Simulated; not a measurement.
**Optical spectrum of AsSe (model structure), level by level**

Settings are changed, step by step, from a base run on AsSe (model structure). The cell was made here by substitution or stacking, whether or not such a phase is known.

Main program and level: unnamed code; DFT, PBE, plane-wave PAW, default files, scalar-relativistic, independent-particle optical response without local fields.

### Step 1. The starting structure

The cell holds 4 atoms: 2 Se and 2 As. Cell: a = 3.841 Å, b = 3.841 Å, c = 29.924 Å, α = 90.0°, β = 90.0°, γ = 87.2°. All Bi replaced by As in a single layer of BiSe. Vacuum lies along c. The height across the vacuum is the one that the program set for its solve, not the one typed.

### Step 2. Relaxation

The structure was built or cut out here, so it is relaxed before any spectrum is computed.

This step: DFT, PBE, plane-wave PAW, default files, scalar-relativistic, relaxation.

input.yaml reads:

```yaml
crystal:
  lattice:
    - [3.84094718, 0.0, 0.0]
    - [0.19045694, 3.83622227, 0.0]
    - [0.0, 0.0, 19.3923721]
  atoms:
    - { symbol: Se, position: [0.96915538, 0.96915538, 0.44827331] }
    - { symbol: Se, position: [0.47540253, 0.47540253, 0.55172669] }
    - { symbol: As, position: [0.0, 0.0, 0.57894845] }
    - { symbol: As, position: [0.44455791, 0.44455791, 0.42105155] }
  periodic: [true, true, false]
kpoints:
  mp_grid: { grid: [7, 7, 1] }
scf:
  occupations: { method: fermi_dirac, width: 0.05 }
hamiltonian:
  xc: pbe
  pseudopotentials: { kind: paw }
output:
  forces: true
  stress: true
relax:
  f_tol: 0.02
  max_steps: 50
  cell: {}
```

On the command line:

```bash
dft run input.yaml --threads 4 --pin off --max-ram 8192MiB --backend cpu --events-out ev --progress --plain --runs-dir out
```

Numbers of over 12 decimals in the logs are rounded to 6 here.

The program printed:

```text
[...]
cell:  # Å, volume = 516.6083 Å³
    - [4.154232, -0.084178, 0]
    - [0.121917, 4.153296, 0]
    - [0, 0, 29.923991]
  atoms:
    - { symbol: Se, position: [1.031069, 1.031069, 0.280336] }
    - { symbol: Se, position: [0.413489, 0.413489, 0.367718] }
    - { symbol: As, position: [-0.053741, -0.053741, 0.357814] }
    - { symbol: As, position: [0.498298, 0.498298, 0.290240] }
[key lines of the parts left out:]
SCF converged after 6 iterations
Free energy (F): -20649.828938 eV
Fermi energy:    -3.556789 eV
P = ½ c Tr σ = 0.0131 N/m
```

Wall time 77 s (4 threads of Arm Neoverse V2, shared host); peak memory 0.99 GiB; 4.8 min of CPU time.

With the open boundary the program solves in a cell lengthened to 29.9 Å along the normal; volumes below are of that cell.

The steps of the relaxation (22 of 25):

```csv
step,energy less that of the first step (eV),largest force component (eV/Å),volume (Å³)
1,0.0000,1.2498,440.92
2,-0.3118,0.1976,451.51
3,-0.3670,0.1290,472.91
4,-0.3930,0.0454,464.04
6,-0.3974,0.0063,462.31
7,-0.3978,0.0092,463.66
8,-0.3989,0.0419,467.31
9,-0.4075,0.1803,472.65
10,-0.5072,0.1899,504.01
11,-0.1312,2.2940,542.61
12,-0.5122,0.3254,516.35
14,-0.5591,0.0365,519.23
15,-0.5629,0.0288,517.17
16,-0.5072,0.3527,508.08
17,-0.5661,0.0545,519.14
18,-0.5663,0.0561,518.70
19,-0.5705,0.0128,517.02
20,-0.5709,0.0045,516.42
22*,-0.5742,0.0093,516.11
23,-0.5741,0.0192,516.86
24,-0.5743,0.0024,516.61
25*,-0.5743,0.0024,516.61
```

Relaxation steps marked * repeat the geometry before them on a plane-wave basis chosen anew for their cell, so energy and pressure can jump there. Other such steps can lie between the rows shown. Relaxation steps 11, 16, 23 were tried and not accepted.

Forces are held to the 4 operations that the run works with; a distortion that breaks them can't arise in this run.

| cell as run | before | after | change |
| --- | --- | --- | --- |
| a (Å) | 3.841 | 4.155 | +8.2 % |
| b (Å) | 3.841 | 4.155 | +8.2 % |
| γ (°) | 87.16 | 89.48 | +2.7 % |

The atoms that moved most (Å, along periodic axes as changes of fractional coordinates times the final cell, across vacuum about the mean position):

```csv
atom,dx,dy,dz,length
As3,-0.230,-0.219,-0.520,0.609
As4,0.230,0.219,0.520,0.609
Se1,0.265,0.252,-0.304,0.476
Se2,-0.265,-0.252,0.304,0.476
```

The relaxation ends with a largest force component of 0.0024 eV/Å.

### Step 3. Spectrum

The spectrum is a sum over vertical transitions between filled and empty bands at the fixed density, so many empty bands are needed.

This step: DFT, PBE, plane-wave PAW, default files, scalar-relativistic, independent-particle optical response without local fields.

input.yaml reads:

```yaml
crystal:
  lattice:
    - [4.1542321421, -0.0841777735, 0.0]
    - [0.1219172432, 4.1532958929, 0.0]
    - [0.0, 0.0, 17.61]
  atoms:
    - { symbol: Se, position: [1.0310687823, 1.0310687823, 0.425757207] }
    - { symbol: Se, position: [0.4134891277, 0.4134891277, 0.574242793] }
    - { symbol: As, position: [-0.0537405327, -0.0537405327, 0.5574127664] }
    - { symbol: As, position: [0.4982984427, 0.4982984427, 0.4425872336] }
kpoints:
  mp_grid: { grid: [9, 9, 1] }
scf:
  occupations: { method: fermi_dirac, width: 0.1 }
hamiltonian:
  xc: pbe
  pseudopotentials: { kind: paw }
output:
  optics:
    e_range: [0, 20]
    de: 0.05
    sigma: 0.05
    drude_damping: 0.1
    nscf_kmesh: { grid: [16, 16, 1] }
    bands: { spectra_wanted_up_to: 20 }
```

The program printed:

```text
[...]
Crystal: 4 atoms, lattice volume = 304.019 Å³
Basis set: ecut = 420 eV, 5911 PW (Γ)
Bands: 38, of which v1, the nominal top of the filled ones, is band 31 counted from 1 (30 counted from 0)
[...]
k-points: 25 of 81
[...]
SCF 1 converged in 10 iterations: F = -20649.827226 eV  dr2 = 9.18e-13
[...]
SCF converged after 10 iterations
Free energy (F): -20649.827226 eV
[...]
Fermi energy:    0.492703 eV
[...]
(head of the table of spectra)
# intraband_term = drude
# n_periodic_directions = 2
# eps1_interband_at_0(xx yy zz xy xz yz) = 70.915314 72.125385 3.957655 -12.186747 -0.117464 -0.111777
# eps1_interband_at_0_completed(xx yy zz) = 70.926820 72.136892 3.968927
# k_sum = mesh_cells
# eps2_relative_error = 0.0061
# drude_weight_relative_error = 0.0064
# eps1_interband_at_0_relative_error = 0.0063
# f_sum_interband_n_eff(xx yy zz) = 19.298708 19.181658 24.586450
# f_sum_interband_n_eff_momentum_only(xx yy zz) = 18.094713 17.958578 24.004505
# fermi_ev = 0.520538
# fermi_mp_grid = 16 16 1
# fermi_mp_shift = 0 0 0
# occupation_method = fermi_dirac
# smearing_width_ev = 1e-1
# drude_damping_ev = 1e-1
# drude_plasma_energy_squared_ev2(xx yy zz xy xz yz) = 23.299644 23.826183 0.000000 -5.302837 0.000000 0.000000
# drude_plasma_energy_ev(xx yy zz) = 4.826970 4.881207 0.000000
# f_sum_intraband_n_eff(xx yy zz) = 5.137312 5.253408 0.000000
# f_sum_n_eff(xx yy zz) = 24.436020 24.435066 24.586450 of n_electrons = 62.000000
```

Elapsed: 2.9 min, on 4 threads; peak memory 3 GiB; 9.8 min of CPU time.

Numbers from this step:

```
strongest absorbance peak                           : 2.108 eV
peak absorbance                                     : 17.20 %
bands summed                                        : 153
spectra valid up to                                 : 29.96 eV
program's estimate of the k-sum error in Im epsilon : 0.61 %
electrons in the f-sum                              : 24.44
```

The absorbance of the free sheet has structure finer than the step of the table below, so its rows give means over 0.5 eV, whole bins alone (the curve runs from 0.3 to 20 eV). Peaks (eV: height): E ∥ x 0.70: 13.1, 2.10: 17.1, 2.50: 14.9, 5.00: 5.12, 8.50: 10.5, 8.95: 13.9; E ∥ y 0.70: 13.7, 2.10: 16.0, 2.50: 14.2, 5.00: 4.83, 8.50: 10.2, 8.95: 14.5.

The absorbance of the free sheet by photon energy; means over each step:

```
photon energy (eV)  E ∥ x (%)  E ∥ y (%)
               1.0       7.35       7.57
               1.5       3.28       3.24
               2.0       8.45       7.97
               2.5       11.2       10.6
               3.0       6.13       5.85
               3.5       3.84       3.70
               4.0       3.24       3.15
               4.5       3.59       3.44
               5.0       3.83       3.67
               5.5       3.09       3.11
               6.0       2.98       2.95
               6.5       2.85       2.87
               7.0       2.88       2.89
               7.5       4.18       4.13
               8.0       8.37       8.33
               8.5       9.02       8.85
               9.0       10.4       10.6
               9.5       7.81       7.85
              10.0       7.11       7.13
              10.5       6.84       6.83
              11.0       5.40       5.43
              11.5       5.13       5.12
              12.0       4.79       4.80
              12.5       4.57       4.60
              13.0       4.29       4.31
              13.5       3.55       3.59
              14.0       3.61       3.61
              14.5       3.01       3.01
              15.0       3.18       3.19
              15.5       3.22       3.22
              16.0       3.08       3.08
              16.5       2.58       2.61
              17.0       2.68       2.69
              17.5       2.06       2.05
              18.0       1.94       1.95
              18.5       1.74       1.77
              19.0       1.81       1.84
              19.5       1.52       1.52
```

### Step 4. Open boundary along the normal

A sheet's results per area should not hang on the cell's height; this step tests that.

Edit input.yaml of step 3 so:

```diff
@@ -10,2 +10,3 @@
     - { symbol: As, position: [0.4982984427, 0.4982984427, 0.4425872336] }
+  periodic: [true, true, false]
 kpoints:
```

The program printed:

```text
[...]
Crystal: 4 atoms, lattice volume = 501.169 Å³
Basis set: ecut = 420 eV, 9733 PW (Γ)
Bands: 38, of which v1, the nominal top of the filled ones, is band 31 counted from 1 (30 counted from 0)
[...]
k-points: 25 of 81
[...]
SCF 1 converged in 10 iterations: F = -20649.827303 eV  dr2 = 1.17e-12
[...]
SCF converged after 10 iterations
Free energy (F): -20649.827303 eV
[...]
Fermi energy:    -3.581596 eV
[...]
(head of the table of spectra)
# intraband_term = drude
# n_periodic_directions = 2
[...]
# eps1_interband_at_0_completed(xx yy zz) = 43.419315 44.153462 2.800971
# k_sum = mesh_cells
# eps2_relative_error = 0.0062
# drude_weight_relative_error = 0.0064
# eps1_interband_at_0_relative_error = 0.0063
# f_sum_interband_n_eff(xx yy zz) = 19.474194 19.357133 24.757814
# f_sum_interband_n_eff_momentum_only(xx yy zz) = 18.151125 18.014969 24.045641
# fermi_ev = -3.553760
# fermi_mp_grid = 16 16 1
# fermi_mp_shift = 0 0 0
# occupation_method = fermi_dirac
# smearing_width_ev = 1e-1
# drude_damping_ev = 1e-1
[...]
# drude_plasma_energy_ev(xx yy zz) = 3.759529 3.801772 0.000000
# f_sum_intraband_n_eff(xx yy zz) = 5.137315 5.253412 0.000000
# f_sum_n_eff(xx yy zz) = 24.611509 24.610545 24.757814 of n_electrons = 62.000000
```

It took 6.9 min on 4 threads; peak memory 5.4 GiB.

Read-outs, printed or worked out from the files:

```
bands summed                                        : 213
spectra valid up to                                 : 31.01 eV
program's estimate of the k-sum error in Im epsilon : 0.62 %
electrons in the f-sum                              : 24.61
```

The absorbance of the free sheet, E ∥ x has structure finer than the step of the table below, so its rows give means over 0.5 eV, whole bins alone (the curve runs from 0.3 to 20 eV). Peaks (eV: height): base run 0.70: 13.1, 2.10: 17.1, 2.50: 14.9, 5.00: 5.12, 8.50: 10.5, 8.95: 13.9; open boundary along the normal 0.70: 13.1, 2.10: 17.1, 2.50: 14.9, 5.00: 5.12, 8.50: 10.6, 8.95: 13.5, 10.35: 8.51.

The runs together, line E ∥ x. The absorbance of the free sheet, E ∥ x by photon energy; means over each step:

```csv
photon energy (eV),base run (%),open boundary along the normal (%)
1.0,7.35,7.35
1.5,3.28,3.28
2.0,8.45,8.45
2.5,11.2,11.2
3.0,6.13,6.13
3.5,3.84,3.84
4.0,3.24,3.24
4.5,3.59,3.59
5.0,3.83,3.83
5.5,3.09,3.09
6.0,2.98,2.99
6.5,2.85,2.85
7.0,2.88,2.89
7.5,4.18,4.17
8.0,8.37,8.32
8.5,9.02,9.08
9.0,10.4,10.3
9.5,7.81,8.09
10.0,7.11,6.73
10.5,6.84,7.04
11.0,5.40,5.44
11.5,5.13,5.19
12.0,4.79,4.53
12.5,4.57,4.63
13.0,4.29,4.47
13.5,3.55,3.50
14.0,3.61,3.58
14.5,3.01,3.00
15.0,3.18,3.17
15.5,3.22,3.23
16.0,3.08,3.01
16.5,2.58,2.73
17.0,2.68,2.57
17.5,2.06,2.08
18.0,1.94,2.02
18.5,1.74,1.72
19.0,1.81,1.75
19.5,1.52,1.48
```

The strongest peak stays at 2.11 eV, at 2.4 times the base run's time.

### Step 5. Settings drawn wide

Against step 3, at the same geometry, the search for a lower state changes.

A run with unusual but legal settings.

Edit input.yaml of step 4 so:

```diff
@@ -10,3 +10,2 @@
     - { symbol: As, position: [0.4982984427, 0.4982984427, 0.4425872336] }
-  periodic: [true, true, false]
 kpoints:
@@ -15,2 +14,3 @@
   occupations: { method: fermi_dirac, width: 0.1 }
+  lower_state_search: light
 hamiltonian:
```

The program printed:

```text
[...]
Crystal: 4 atoms, lattice volume = 304.019 Å³
Basis set: ecut = 420 eV, 5911 PW (Γ)
Bands: 38, of which v1, the nominal top of the filled ones, is band 31 counted from 1 (30 counted from 0)
[...]
k-points: 25 of 81
[...]
SCF 1 converged in 10 iterations: F = -20649.827226 eV  dr2 = 9.18e-13
[...]
SCF converged after 10 iterations
Free energy (F): -20649.827226 eV
[...]
Fermi energy:    0.492703 eV
[...]
(head of the table of spectra)
# intraband_term = drude
# n_periodic_directions = 2
[...]
# eps1_interband_at_0_completed(xx yy zz) = 70.926820 72.136892 3.968927
# k_sum = mesh_cells
# eps2_relative_error = 0.0061
# drude_weight_relative_error = 0.0064
# eps1_interband_at_0_relative_error = 0.0063
# f_sum_interband_n_eff(xx yy zz) = 19.298708 19.181658 24.586450
# f_sum_interband_n_eff_momentum_only(xx yy zz) = 18.094713 17.958578 24.004505
# fermi_ev = 0.520538
# fermi_mp_grid = 16 16 1
# fermi_mp_shift = 0 0 0
# occupation_method = fermi_dirac
# smearing_width_ev = 1e-1
# drude_damping_ev = 1e-1
[...]
# drude_plasma_energy_ev(xx yy zz) = 4.826970 4.881207 0.000000
# f_sum_intraband_n_eff(xx yy zz) = 5.137312 5.253408 0.000000
# f_sum_n_eff(xx yy zz) = 24.436020 24.435066 24.586450 of n_electrons = 62.000000
```

Elapsed: 2.9 min, on 4 threads; peak memory 3 GiB; 9.8 min of CPU time.

Numbers from this step:

```
bands summed                                        : 153
spectra valid up to                                 : 29.96 eV
program's estimate of the k-sum error in Im epsilon : 0.61 %
electrons in the f-sum                              : 24.44
```

The absorbance of the free sheet, E ∥ x has structure finer than the step of the table below, so its rows give means over 0.5 eV, whole bins alone (the curve runs from 0.3 to 20 eV). Peaks (eV: height): base run 0.70: 13.1, 2.10: 17.1, 2.50: 14.9, 5.00: 5.12, 8.50: 10.5, 8.95: 13.9; settings drawn wide 0.70: 13.1, 2.10: 17.1, 2.50: 14.9, 5.00: 5.12, 8.50: 10.5, 8.95: 13.9.

The runs together, line E ∥ x. Absorbance of the free sheet, E ∥ x against photon energy; means over each step:

```
photon energy (eV)  base run (%)  settings drawn wide (%)
               1.0          7.35                     7.35
               1.5          3.28                     3.28
               2.0          8.45                     8.45
               2.5          11.2                     11.2
               3.0          6.13                     6.13
               3.5          3.84                     3.84
               4.0          3.24                     3.24
               4.5          3.59                     3.59
               5.0          3.83                     3.83
               5.5          3.09                     3.09
               6.0          2.98                     2.98
               6.5          2.85                     2.85
               7.0          2.88                     2.88
               7.5          4.18                     4.18
               8.0          8.37                     8.37
               8.5          9.02                     9.02
               9.0          10.4                     10.4
               9.5          7.81                     7.81
              10.0          7.11                     7.11
              10.5          6.84                     6.84
              11.0          5.40                     5.40
              11.5          5.13                     5.13
              12.0          4.79                     4.79
              12.5          4.57                     4.57
              13.0          4.29                     4.29
              13.5          3.55                     3.55
              14.0          3.61                     3.61
              14.5          3.01                     3.01
              15.0          3.18                     3.18
              15.5          3.22                     3.22
              16.0          3.08                     3.08
              16.5          2.58                     2.58
              17.0          2.68                     2.68
              17.5          2.06                     2.06
              18.0          1.94                     1.94
              18.5          1.74                     1.74
              19.0          1.81                     1.81
              19.5          1.52                     1.52
```

The strongest peak stays at 2.11 eV, at about the same cost.

### Step 6. One more variant

In this try the input is made faulty on purpose, to show what that does.

Edit input.yaml of step 5 so:

```diff
@@ -14,3 +14,3 @@
   occupations: { method: fermi_dirac, width: 0.1 }
-  lower_state_search: light
+  max_iter: 60
 hamiltonian:
@@ -21,3 +21,3 @@
     e_range: [0, 20]
-    de: 0.05
+    de: 1.0
     sigma: 0.05
```

The program printed:

```text
[...]
Crystal: 4 atoms, lattice volume = 304.019 Å³
Basis set: ecut = 420 eV, 5911 PW (Γ)
Bands: 38, of which v1, the nominal top of the filled ones, is band 31 counted from 1 (30 counted from 0)
Symmetry: 4 space group operations
[...]
k-points: 25 of 81
[...]
SCF iter   1: F=—  HF=-20649.831170 eV  |F-HF|=—  |Δ(HF+E_count)|=         —  Δρ=1.41e-3  dr2=2.27e-2  ethr=1.77e-3  ⟨swp⟩=7.8  Hψ=3942  notcnv=0
[...]
SCF iter  10: F=-20649.827226 eV  HF=-20649.827226 eV  |F-HF|=7.28e-12  |Δ(HF+E_count)|=  3.64e-11  Δρ=1.80e-8  dr2=9.18e-13  ethr=1.00e-12  ⟨swp⟩=4.5  Hψ=2231  notcnv=0
SCF 1 converged in 10 iterations: F = -20649.827226 eV  dr2 = 9.18e-13
[...]
NSCF: frozen V_eff on 73 k-points
output.optics: what the bands over the 153 summed would add to eps1, eps2 and the energy-loss function is held between a lower and an upper bound (6 Lanczos steps). eps1, eps2 and their loss function (loss_summed_bands) are given on every row as the summed bands alone make them. Along an axis, on a row where the two bounds hold the loss function to about 1 % of the greater of itself and 0.5 % of |1/eps|, its cell (loss_completed) is given, with the completed eps1 and eps2 that it is formed of (a cell that is left empty reads nan in the table and null in the record). The two bounds hold it so along every axis on all 20 rows up to 20.000 eV. [rest of the remark cut]
SCF converged after 10 iterations
Free energy (F): -20649.827226 eV
[...]
Internal energy: -20649.778503 eV  (E = F + TS)
E sigma→0 (E₀):  -20649.802864 eV
Entropy (-TS):   -0.048723 eV (-12.181 meV/atom)
Fermi energy:    0.492703 eV
[...]
--- Band table (eV; the first three rows and the last of 25) ---
  k-point 0: bands = [... 27 lower, -2.7463, -2.4204, -1.6814, 1.0381, 1.7779, 2.1500, 2.7034, 2.9273, ... 3 higher]
  k-point 1: bands = [... 27 lower, -2.6761, -2.2802, -1.6926, 0.9542, 1.4113, 1.6212, 2.7500, 2.8064, ... 3 higher]
  k-point 2: bands = [... 27 lower, -2.5950, -1.9445, -1.6271, 0.2610, 0.5677, 1.3113, 2.2633, 2.4597, ... 3 higher]
  k-point 24: bands = [... 27 lower, -3.5541, -3.4704, -2.8362, 2.2215, 2.5499, 2.8101, 3.3827, 3.4005, ... 3 higher]
```

Wall time 2.9 min (4 threads); peak memory 3 GiB; 9.7 min of CPU time.

The run finished. A setting was moved off its sound value on purpose, so it serves as a test and not as the result.

The fault put into the input: rows far coarser than the lines (output.optics.de = 1.0).

The base run's input doesn't have this fault.

(Continued in part 2 of 2.)

[Logs are printed without paths, hosts, clocks, repeated set-up lines and the standing remarks that a program may print on its own settings, such as how far it seeks lower states.]

[Hosts, paths, dates, database ids (printed as entryN), source tags and the programs' standing remarks are cut or masked in the printed files.]
